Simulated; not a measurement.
## Eu2CN2O2: parallel and opposed starts

Does Eu2CN2O2 prefer parallel or opposed moments?

Method: PBEsol with U = 6 eV on Eu f; plane-wave spin-polarised DFT, collinear, default PAW files, self-consistent single point.

## (1) Set-up

The structure is trigonal, space group P-3m1 (No. 164). The conventional cell has a = 3.862 Å, b = 3.862 Å, c = 8.354 Å, α = 90.00°, β = 90.00°, γ = 120.00°. Nearest to Eu lie 4 O at 2.32 to 2.36 Å and 3 N at 2.66 Å. Nearest to C lie 2 N at 1.24 Å. Nearest to N lie 1 C at 1.24 Å and 3 Eu at 2.66 Å. O has 4 Eu at 2.32 to 2.36 Å nearest. Farther neighbours and most contacts between anions are not listed.

## (2) Order 1, typed as ferro ++

The first start has every moment pointing the same way.

File input.yaml:

```yaml
crystal:
  lattice:
    - [3.8620777145, 0.0, 0.0]
    - [-1.9310388572, 3.3446574121, 0.0]
    - [0.0, 0.0, 8.354055]
  atoms:
    - { symbol: Eu, position: [0.33333333, 0.66666667, 0.820754], spin: 7.0 }
    - { symbol: Eu, position: [0.66666667, 0.33333333, 0.179246], spin: 7.0 }
    - { symbol: C, position: [0.0, 0.0, 0.5] }
    - { symbol: "N", position: [0.0, 0.0, 0.351909] }
    - { symbol: "N", position: [0.0, 0.0, 0.648091] }
    - { symbol: O, position: [0.33333333, 0.66666667, 0.10341] }
    - { symbol: O, position: [0.66666667, 0.33333333, 0.89659] }
magnetization:
  spin_polarized: true
kpoints:
  mp_grid: { grid: [10, 10, 4] }
hamiltonian:
  xc: pbesol
  hubbard:
    sites: [{ species: Eu, l: f, u_eff: 6.0 }]
    projectors: ortho-atomic
scf:
  occupations: { method: fermi_dirac, width: 0.02 }
  lower_state_search: "off"
checkpoint:
  write: ground.run
  compress: false
  write_wavefunctions: false
  write_every: 100000
```

The run is started by

```bash
$ dft run input.yaml --threads 4 --pin off --max-ram 8192MiB --backend cpu --events-out ev --progress --plain --runs-dir out
```

Numbers of over 12 decimals in the logs are rounded to 6 here.

Log:

```text
Engine: dft, aarch64-unknown-linux-gnu
Pseudopotentials: kind: paw
Pseudopotential: Eu, paw, valence charge 17, recommended cutoff 420 eV (normal), Eu.paw
Pseudopotential: C, paw, valence charge 4, recommended cutoff 420 eV (normal), C.paw
Pseudopotential: N, paw, valence charge 5, recommended cutoff 420 eV (normal), N.paw
Pseudopotential: O, paw, valence charge 6, recommended cutoff 420 eV (normal), O.paw
Functional definition: PBEsol
  exchange = pbesol_x
  correlation = pbesol_c
Crystal: 7 atoms, lattice volume = 107.912 Å³
Basis set: ecut = 420 eV, 2115 PW (Γ)
Bands: 45, of which v1, the nominal top of the filled ones, is band 30 counted from 1 (29 counted from 0)
Symmetry: 12 space group operations
Space group: P-3m1 (ITA 164), of the structure as read, at distance tolerance 4.8e-5 Å
Magnetic group: BNS 164.85 (UNI 1315), of the structure as read, at distance tolerance 4.8e-5 Å
k-points: 50 of 400
Non-local potential: Eu, projectors of the file, l = 0: 3, l = 1: 2, l = 2: 2, l = 3: 3
Non-local potential: C, projectors of the file, l = 0: 2, l = 1: 2, l = 2: 1
Non-local potential: N, projectors of the file, l = 0: 2, l = 1: 2, l = 2: 1
Non-local potential: O, projectors of the file, l = 0: 2, l = 1: 2, l = 2: 1
PAW form: soft (Blöchl's): semilocal exchange-correlation on the pseudo side does not see the compensation charge
PAW frozen core: Eu, regenerated for the run's functional, and the local potential with it (the file was generated under x = pbe(κ = 0.804, μ = 0.219515), c = pbe(β = 0.066725))
PAW frozen core: C, regenerated for the run's functional, and the local potential with it (the file was generated under x = pbe(κ = 0.804, μ = 0.219515), c = pbe(β = 0.066725))
PAW frozen core: N, regenerated for the run's functional, and the local potential with it (the file was generated under x = pbe(κ = 0.804, μ = 0.219515), c = pbe(β = 0.066725))
PAW frozen core: O, regenerated for the run's functional, and the local potential with it (the file was generated under x = pbe(κ = 0.804, μ = 0.219515), c = pbe(β = 0.066725))
PAW one-centre angular grid: Eu, 590 points (default); XC on 64 Gauss nodes
PAW one-centre angular grid: C, 110 points (default); XC on 64 Gauss nodes
PAW one-centre angular grid: N, 110 points (default); XC on 64 Gauss nodes
PAW one-centre angular grid: O, 110 points (default); XC on 64 Gauss nodes
Initial density: superposition of atomic densities (chi_scale 0.1, normalization cell, long waves kept (reshape's long-wave potential 0.68 eV rms))
Starting moments: Σ|m| = 14 μB on 2 of 7 sites
Initial wavefunctions: pseudopotential atomic-orbital guess
Functional: x = pbesol(κ = 0.804, μ = 0.123457), c = pbesol(β = 0.046)
SCF iter   1: F=—  HF=-19458.646434 eV  |F-HF|=—  |Δ(HF+E_count)|=         —  Δρ=2.25e-1 (↑1.80e-1 ↓2.25e-1)  dr2=2.64e1  dr2_m=3.62e1  M=12.000 μB ∫|m|=12.727 μB  β_m=1.00  ethr=3.10e-3  ⟨swp⟩=6.7  Hψ=16902  notcnv=0
preconditioner: auto → Kerker (q_TF=auto, 2.474 Å⁻¹)  [metal: Δε(μ)=0.003 eV  Ē_g=14.773 eV  σ=0.020 eV  W_gap=0.03  n_scr=36 (ndim 8)  ℏωp=26.7 eV  f_vac=0.007  D(μ)=21.22/eV (n_scr^D=398)]
spin=Collinear: Kerker preconditioning applied to the charge; magnetization (m = ρ↑ − ρ↓) channel mixes plain (no charge-response kernel on spin).
SCF iter   2: F=—  HF=-19445.080118 eV  |F-HF|=—  |Δ(HF+E_count)|=    1.36e1  Δρ=5.95e-2 (↑5.95e-2 ↓4.90e-2)  dr2=4.83e0  dr2_m=2.02e0  M=12.001 μB ∫|m|=13.999 μB  β_m=1.00  ethr=3.10e-3  ⟨swp⟩=3.6  Hψ=12007  notcnv=0  defer=289
SCF iter   3: F=—  HF=-19448.717493 eV  |F-HF|=—  |Δ(HF+E_count)|=    3.64e0  Δρ=3.22e-2 (↑3.22e-2 ↓1.93e-2)  dr2=3.32e0  dr2_m=1.60e-1  M=12.000 μB ∫|m|=13.275 μB  β_m=0.30  ethr=3.10e-3  ⟨swp⟩=3.6  Hψ=11969  notcnv=0  defer=348
SCF iter   4: F=—  HF=-19452.709371 eV  |F-HF|=—  |Δ(HF+E_count)|=    3.99e0  Δρ=2.01e-2 (↑2.01e-2 ↓1.49e-2)  dr2=1.03e0  dr2_m=3.21e-2  M=12.000 μB ∫|m|=14.011 μB  β_m=1.00  ethr=3.10e-3  ⟨swp⟩=4.3  Hψ=10054  notcnv=0  defer=348
SCF iter   5: F=—  HF=-19456.574620 eV  |F-HF|=—  |Δ(HF+E_count)|=    3.87e0  Δρ=1.77e-2 (↑1.77e-2 ↓8.83e-3)  dr2=3.14e-1  dr2_m=1.27e-1  M=12.000 μB ∫|m|=13.341 μB  β_m=0.30  ethr=1.71e-3  ⟨swp⟩=3.7  Hψ=10056  notcnv=0  defer=415
SCF iter   6: F=—  HF=-19458.035022 eV  |F-HF|=—  |Δ(HF+E_count)|=    1.46e0  Δρ=6.96e-3 (↑4.83e-3 ↓6.96e-3)  dr2=1.88e-1  dr2_m=1.02e-2  M=12.000 μB ∫|m|=13.555 μB  β_m=1.00  ethr=5.23e-4  ⟨swp⟩=4.9  Hψ=10133  notcnv=0  defer=388
SCF iter   7: F=—  HF=-19458.807594 eV  |F-HF|=—  |Δ(HF+E_count)|=   7.73e-1  Δρ=1.11e-2 (↑1.11e-2 ↓3.98e-3)  dr2=8.09e-2  dr2_m=4.77e-2  M=12.000 μB ∫|m|=13.100 μB  β_m=0.30  ethr=3.13e-4  ⟨swp⟩=3.7  Hψ=9932  notcnv=0  defer=311
SCF iter   8: F=—  HF=-19459.258397 eV  |F-HF|=—  |Δ(HF+E_count)|=   4.51e-1  Δρ=2.40e-2 (↑2.40e-2 ↓2.33e-3)  dr2=5.69e-1  dr2_m=1.64e-1  M=12.000 μB ∫|m|=12.712 μB  β_m=0.30  ethr=1.35e-4  ⟨swp⟩=3.2  Hψ=6909  notcnv=0  defer=306
SCF iter   9: F=—  HF=-19459.524759 eV  |F-HF|=—  |Δ(HF+E_count)|=   2.66e-1  Δρ=1.85e-2 (↑1.85e-2 ↓2.13e-3)  dr2=3.67e-1  dr2_m=9.65e-2  M=12.000 μB ∫|m|=12.628 μB  β_m=0.30  ethr=1.35e-4  ⟨swp⟩=4.6  Hψ=10414  notcnv=0  defer=303
SCF iter  10: F=—  HF=-19459.679196 eV  |F-HF|=—  |Δ(HF+E_count)|=   1.54e-1  Δρ=1.42e-2 (↑1.42e-2 ↓2.23e-3)  dr2=2.33e-1  dr2_m=5.85e-2  M=12.000 μB ∫|m|=12.563 μB  β_m=0.30  ethr=1.35e-4  ⟨swp⟩=3.9  Hψ=10489  notcnv=0  defer=289
[...]
spin-set hold released at iteration 12 (site moments contracting): the magnetisation degrees of freedom join the quasi-Newton model from the next iteration; the mixer history was flushed
[...]
SCF iter  19: F=—  HF=-19459.860135 eV  |F-HF|=—  |Δ(HF+E_count)|=   3.16e-6  Δρ=3.73e-5 (↑3.73e-5 ↓3.25e-5)  dr2=1.27e-5  dr2_m=6.03e-8  M=12.000 μB ∫|m|=12.340 μB  β_m=0.98  ethr=2.93e-7  ⟨swp⟩=2.2  Hψ=6618  notcnv=0  defer=311
SCF iter  20: F=—  HF=-19459.860140 eV  |F-HF|=—  |Δ(HF+E_count)|=   5.70e-6  Δρ=2.48e-5 (↑2.48e-5 ↓2.06e-5)  dr2=2.79e-6  dr2_m=1.77e-8  M=12.000 μB ∫|m|=12.340 μB  β_m=0.99  ethr=2.11e-8  ⟨swp⟩=2.0  Hψ=7386  notcnv=0  defer=311
SCF iter  21: F=—  HF=-19459.860143 eV  |F-HF|=—  |Δ(HF+E_count)|=   2.64e-6  Δρ=1.81e-5 (↑1.71e-5 ↓1.81e-5)  dr2=1.41e-6  dr2_m=1.33e-8  M=12.000 μB ∫|m|=12.340 μB  β_m=0.87  ethr=4.66e-9  ⟨swp⟩=2.0  Hψ=6612  notcnv=0  defer=311
SCF iter  22: F=—  HF=-19459.860143 eV  |F-HF|=—  |Δ(HF+E_count)|=   3.47e-9  Δρ=1.02e-5 (↑1.02e-5 ↓4.22e-6)  dr2=1.92e-7  dr2_m=1.97e-8  M=12.000 μB ∫|m|=12.340 μB  β_m=0.86  ethr=2.35e-9  ⟨swp⟩=2.0  Hψ=6424  notcnv=0  defer=311
iter 23 met the thresholds in force, and the SCF goes on: an eigenvalue changes by 0.34 meV, over its tolerance of 0.07 meV (output.eigenvalues, Limitations)
SCF iter  23: F=-19459.860143 eV  HF=-19459.860143 eV  |F-HF|=1.52e-9  |Δ(HF+E_count)|=   9.63e-8  Δρ=2.45e-6 (↑2.45e-6 ↓2.30e-6)  dr2=2.54e-8  dr2_m=1.63e-9  M=12.000 μB ∫|m|=12.340 μB  β_m=0.93  ethr=1.67e-10  ⟨swp⟩=12.6  Hψ=19076  notcnv=0
iter 24 met the thresholds in force, and the SCF goes on: an eigenvalue changes by 0.08 meV, over its tolerance of 0.06 meV (output.eigenvalues, Limitations)
SCF iter  24: F=-19459.860143 eV  HF=-19459.860143 eV  |F-HF|=3.86e-10  |Δ(HF+E_count)|=   2.78e-8  Δρ=1.58e-6 (↑1.58e-6 ↓6.95e-7)  dr2=5.77e-9  dr2_m=4.80e-10  M=12.000 μB ∫|m|=12.340 μB  β_m=1.00  ethr=4.23e-11  ⟨swp⟩=1.0  Hψ=12069  notcnv=0
Mixer restart at iter 24: flushing history
SCF iter  25: F=-19459.860143 eV  HF=-19459.860143 eV  |F-HF|=1.63e-8  |Δ(HF+E_count)|=   9.67e-9  Δρ=1.51e-6 (↑1.51e-6 ↓1.08e-6)  dr2=1.90e-8  dr2_m=2.68e-10  M=12.000 μB ∫|m|=12.340 μB  ethr=9.62e-12  ⟨swp⟩=1.2  Hψ=13251  notcnv=0
SCF 1 converged in 25 iterations: F = -19459.860143 eV  dr2 = 1.90e-8
  greatest PAW one-centre occupation: 1.000 electrons in one spin orbital (limit 2), on the Eu atom at site 1 (counted from 0), in its partial waves of l = 0
SCF converged after 25 iterations
an eigenvalue changed by more than its tolerance at an iteration that met the thresholds in force, so the SCF went on 2 times, its first undamped step at iteration 24: the last check found none over its tolerance
Magnetization: 12.0000 μB (36.0000 up, 24.0000 down)
Absolute magnetization: 12.3401 μB (∫|ρ↑−ρ↓|, with the PAW one-centre terms)
Spin contamination: 0.0382 ħ² per cell (⟨S²⟩ above its minimum at these occupations)
Per-site moments (μB) at R_I (Å): [(5.882363, 0.956186), (5.882363, 0.956186), (-0.00057327, 0.510329), (-0.011859, 0.510329), (-0.011859, 0.510329), (-0.058430, 0.956186), (-0.058430, 0.956186)]
Free energy (F): -19459.860143 eV
Harris-Foulkes:  -19459.860143 eV  (|F-HF|=1.63e-8)
Internal energy: -19459.860143 eV  (E = F + TS)
E sigma→0 (E₀):  -19459.860143 eV
Fermi energy:    8.430504 eV
--- Per-component energies (eV) ---
  E_band       = -158.736516
  E_kinetic    = 1434.898383
  E_local      = -5955.573443  (includes V_loc(G=0)·N_el)
  E_nonlocal   = 1075.527564
  E_hartree    = 2321.842985
  E_xc         = -681.891255
  E_vxc        = -824.999612  (∫ρ·V_xc dr)
  E_hubbard    = 0.749373  (on-site DFT+U / exact-exchange correction)
  E_vhub       = -35.213442  (the Hubbard potential's part of the band-sum identity)
  E_paw        = -13170.557597  (= ΣΔE_a)
  E_vpaw       = -497.063188  (= ΣTr[D̂ρ^β])
  E_aug_tail   = 0.005071  (compensation charges beyond the density's cutoff)
  E_ewald      = -4486.182760
  E_core_change = 1.321536  (= ΣΔE_core)
  E_smearing   = -0.000000  (= −TS)
  E_closure    = 0.000000  (closes the sum)
  Σ components = -19459.860143   (vs F -19459.860143, Δ=0.00e0)
Occupation matrices written to <dir>
```

Wall time 25 s (4 threads of Arm Neoverse V2, shared host); peak memory 0.74 GiB.

Site moment by atom:

```csv
atom,site moment (μB)
Eu1,5.88
Eu2,5.88
C3,0.00
N4,-0.01
N5,-0.01
O6,-0.06
O7,-0.06
```

The run ends ferromagnetic, with moments up to 5.88 μB.

## (3) Start 2: antiferro +−

Opposed moments come next; the k mesh has the same density, so that energies compare.

input.yaml: that of step 2 with these lines changed.

```diff
@@ -7,3 +7,3 @@
     - { symbol: Eu, position: [0.33333333, 0.66666667, 0.820754], spin: 7.0 }
-    - { symbol: Eu, position: [0.66666667, 0.33333333, 0.179246], spin: 7.0 }
+    - { symbol: Eu, position: [0.66666667, 0.33333333, 0.179246], spin: -7.0 }
     - { symbol: C, position: [0.0, 0.0, 0.5] }
@@ -30 +30,6 @@
   write_every: 100000
+output:
+  write_density: true
+  write_potential: true
+  elf: true
+  volumetric_format: npy
```

Log:

```text
[...]
Crystal: 7 atoms, lattice volume = 107.912 Å³
Basis set: ecut = 420 eV, 2115 PW (Γ)
Bands: 45, of which v1, the nominal top of the filled ones, is band 30 counted from 1 (29 counted from 0)
Symmetry: 6 space group operations
[...]
k-points: 50 of 400 (time reversal used)
[...]
Starting moments: Σ|m| = 14 μB on 2 of 7 sites
Starting magnetic order: antiferromagnet; an inversion exchanges its spin sublattices: spin-degenerate at every k-point
[...]
SCF iter   1: F=—  HF=-19458.761048 eV  |F-HF|=—  |Δ(HF+E_count)|=         —  Δρ=2.04e-1 (↑2.04e-1 ↓2.04e-1)  dr2=2.65e1  dr2_m=3.60e1  M=0.000 μB ∫|m|=12.580 μB  β_m=1.00  ethr=3.10e-3  ⟨swp⟩=5.9  Hψ=16592  notcnv=0  defer=42
[...]
SCF iter  20: F=-19459.861362 eV  HF=-19459.861362 eV  |F-HF|=4.06e-8  |Δ(HF+E_count)|=   9.29e-8  Δρ=2.80e-6 (↑2.80e-6 ↓2.22e-6)  dr2=2.42e-8  dr2_m=9.70e-10  M=-0.000 μB ∫|m|=12.284 μB  ethr=1.67e-10  ⟨swp⟩=14.0  Hψ=24754  notcnv=0
SCF 1 converged in 20 iterations: F = -19459.861362 eV  dr2 = 2.42e-8
[...]
SCF converged after 20 iterations
Magnetization: -0.0000 μB (30.0000 up, 30.0000 down)
Absolute magnetization: 12.2847 μB (∫|ρ↑−ρ↓|, with the PAW one-centre terms)
[...]
Per-site moments (μB) at R_I (Å): [(5.882681, 0.956186), (-5.882685, 0.956186), (1.1602230746703976e-7, 0.510329), (0.00747841, 0.510329), (-0.00747835, 0.510329), (0.029969, 0.956186), (-0.029968, 0.956186)]
Free energy (F): -19459.861362 eV
[...]
Internal energy: -19459.861362 eV  (E = F + TS)
E sigma→0 (E₀):  -19459.861362 eV
Fermi energy:    8.400125 eV
[...]
--- Band table (eV; the first three rows and the last of 100) ---
  k-point 0 ↑: bands = [... 26 lower, 5.8475, 7.1480, 7.9240, 7.9240, 8.9164, 11.6157, 12.4544, 12.7209, ... 11 higher]
  k-point 1 ↑: bands = [... 26 lower, 5.7397, 7.0860, 7.9033, 7.9033, 8.9171, 11.7214, 12.4911, 12.7662, ... 11 higher]
  k-point 2 ↑: bands = [... 26 lower, 5.4835, 7.0234, 7.8829, 7.8829, 8.9179, 11.8202, 12.5245, 12.8394, ... 11 higher]
  k-point 49 ↓: bands = [... 26 lower, 6.3356, 7.1078, 7.1571, 7.2538, 8.9928, 11.8427, 12.4949, 13.1896, ... 11 higher]
Occupation matrices written to <dir>
```

The job ended after 30 s (4 threads; peak memory 0.73 GiB).

Site moment by atom:

| atom | site moment (μB) |
| --- | --- |
| Eu1 | 5.88 |
| Eu2 | -5.88 |
| C3 | 0.00 |
| N4 | 0.01 |
| N5 | -0.01 |
| O6 | 0.03 |
| O7 | -0.03 |

The run ends antiferromagnetic, with moments up to 5.88 μB, 0.174 meV an atom below the first run in free energy.

Spin density in the ac plane at fractional y = 0.000, with atoms of C and N within 0.2 Å of it.

Values in units of 1e-2 e/Å³, 24 rows by 14 columns, each cell a mean:
```
 0.0  0.0  0.1  0.1  0.1  0.2  0.3  0.3  0.2  0.2  0.1  0.1  0.1  0.0
 0.1  0.1  0.1  0.2  0.3  0.5  0.6  0.7  0.6  0.4  0.3  0.2  0.1  0.1
 0.1  0.1  0.2  0.3  0.6  1.0  1.2  1.2  1.2  0.9  0.5  0.3  0.2  0.1
 0.1  0.2  0.2  0.4  0.9  1.9  2.4  2.3  2.3  1.5  0.7  0.4  0.2  0.2
 0.1  0.1  0.2  0.4  0.9  2.1  3.2  3.6  3.0  1.7  0.7  0.3  0.2  0.1
-0.2 -0.1  0.1  0.3  0.6  1.3  2.0  2.3  1.8  1.0  0.5  0.2  0.1 -0.1
-1.2 -0.7 -0.1  0.2  0.4  0.6  0.8  0.9  0.8  0.5  0.3  0.1 -0.3 -0.9
-2.6 -1.7 -0.5  0.0  0.2  0.3  0.3  0.4  0.3  0.2  0.1 -0.1 -0.8 -2.0
-0.7 -0.8 -0.4 -0.1  0.0  0.1  0.1  0.1  0.1  0.1  0.0 -0.1 -0.6 -0.8
-0.2 -0.3 -0.2 -0.1  0.0  0.0  0.0  0.0  0.0  0.0  0.0 -0.1 -0.3 -0.3
-0.2 -0.2 -0.2 -0.1  0.0  0.0  0.0  0.0  0.0  0.0  0.0 -0.1 -0.2 -0.2
-0.1 -0.1  0.0  0.0  0.0  0.0  0.0  0.0  0.0  0.0  0.0  0.0 -0.1 -0.1
 0.2  0.2  0.1  0.1  0.0  0.0  0.0  0.0  0.0  0.0  0.0  0.1  0.2  0.2
 0.2  0.2  0.2  0.1  0.0  0.0  0.0  0.0  0.0  0.0  0.0  0.1  0.2  0.2
 0.3  0.5  0.3  0.1  0.0 -0.1 -0.1 -0.1 -0.1 -0.1  0.0  0.1  0.4  0.5
 2.0  1.4  0.5  0.0 -0.1 -0.2 -0.2 -0.2 -0.2 -0.2 -0.1  0.1  0.8  1.6
 2.0  1.2  0.3 -0.1 -0.3 -0.4 -0.6 -0.6 -0.5 -0.4 -0.2  0.0  0.5  1.5
 0.5  0.3  0.0 -0.2 -0.5 -1.0 -1.4 -1.6 -1.3 -0.8 -0.4 -0.2  0.1  0.3
 0.0 -0.1 -0.2 -0.4 -0.8 -1.8 -2.8 -3.2 -2.6 -1.4 -0.6 -0.3 -0.1 -0.1
-0.1 -0.2 -0.2 -0.4 -1.0 -2.2 -3.0 -3.2 -2.9 -1.7 -0.8 -0.4 -0.2 -0.1
-0.1 -0.2 -0.2 -0.4 -0.8 -1.3 -1.6 -1.5 -1.6 -1.1 -0.6 -0.3 -0.2 -0.1
-0.1 -0.1 -0.2 -0.3 -0.4 -0.7 -0.8 -0.9 -0.8 -0.6 -0.4 -0.2 -0.1 -0.1
-0.1 -0.1 -0.1 -0.1 -0.2 -0.3 -0.4 -0.4 -0.4 -0.3 -0.2 -0.1 -0.1 -0.1
 0.0  0.0  0.0  0.0  0.0 -0.1 -0.1 -0.1 -0.1  0.0  0.0  0.0  0.0  0.0
```
Columns run along a (3.9 Å), rows up along c (8.4 Å). Atoms in or near the plane, at fractional coordinates: C at (0.00, 0.50), N at (0.00, 0.35), N at (0.00, 0.65).

Valence density in the ac plane at fractional y = 0.000, with atoms of C and N within 0.2 Å of it. It is the smooth field of the valence electrons, not physical close to the nuclei.

Ten even steps from '0' (0.0 e/Å³) to '9' (3.6 e/Å³), each cell a mean:
```
00000000000000
00000000000000
00000001000000
00000011100000
00000001000000
11000000000001
43100000000124
97310000000158
98410000000259
86310000000147
65210000000135
54200000000134
64200000000135
75210000000136
97310000000158
98410000000259
75210000000136
21100000000012
00000000000000
00000011100000
00000011000000
00000000000000
00000000000000
00000000000000
```
Columns run along a (3.9 Å), rows up along c (8.4 Å). Atoms in or near the plane, at fractional coordinates: C at (0.00, 0.50), N at (0.00, 0.35), N at (0.00, 0.65).

ELF in the ac plane at fractional y = 0.000, with atoms of C and N within 0.2 Å of it. It is the smooth field of the valence electrons, not physical close to the nuclei.

Ten even steps from '_' (0.01) to '@' (0.86), each cell a mean:
```
__________........__________
__________..........________
__________..........________
__________....::....________
==--..____..::::::..____..--
@@%%**::____......__..--##%%
@@@@@@**::__________--##@@@@
==##@@@@++..______::**@@@@**
..++%%%%**::______--##%%%%--
##%%%%##++::______--++##%%%%
%%%%%%**==..______::==##%%%%
..--****--..______..==****::
++**##**--..______::==####**
@@@@%%##==..______::++##@@@@
--**%%%%++::______--**%%%%++
..++@@@@**::______--##@@%%==
%%@@@@%%--________..++%%@@@@
@@@@##==..____..____..++%%@@
**++--..__....::..____..==**
....______..::::::..______..
__________..........________
__________..........________
__________..........________
____________________________
```
Columns run along a (3.9 Å), rows up along c (8.4 Å). Atoms in or near the plane, at fractional coordinates: C at (0.00, 0.50), N at (0.00, 0.35), N at (0.00, 0.65).

(Continued in part 2 of 2.)

[Logs and program files are shortened in this print: banners, set-up blocks, solver, clock and traceback lines can be left out without a mark of their own.]

[Logs are printed without paths, hosts, clocks, repeated set-up lines and the standing remarks that a program may print on its own settings, such as how far it seeks lower states.]

[Hosts, paths, dates, database ids (printed as entryN), source tags and the programs' standing remarks are cut or masked in the printed files.]

[Where a cell is said to come from a database of computed structures, the database is the Materials Project.]
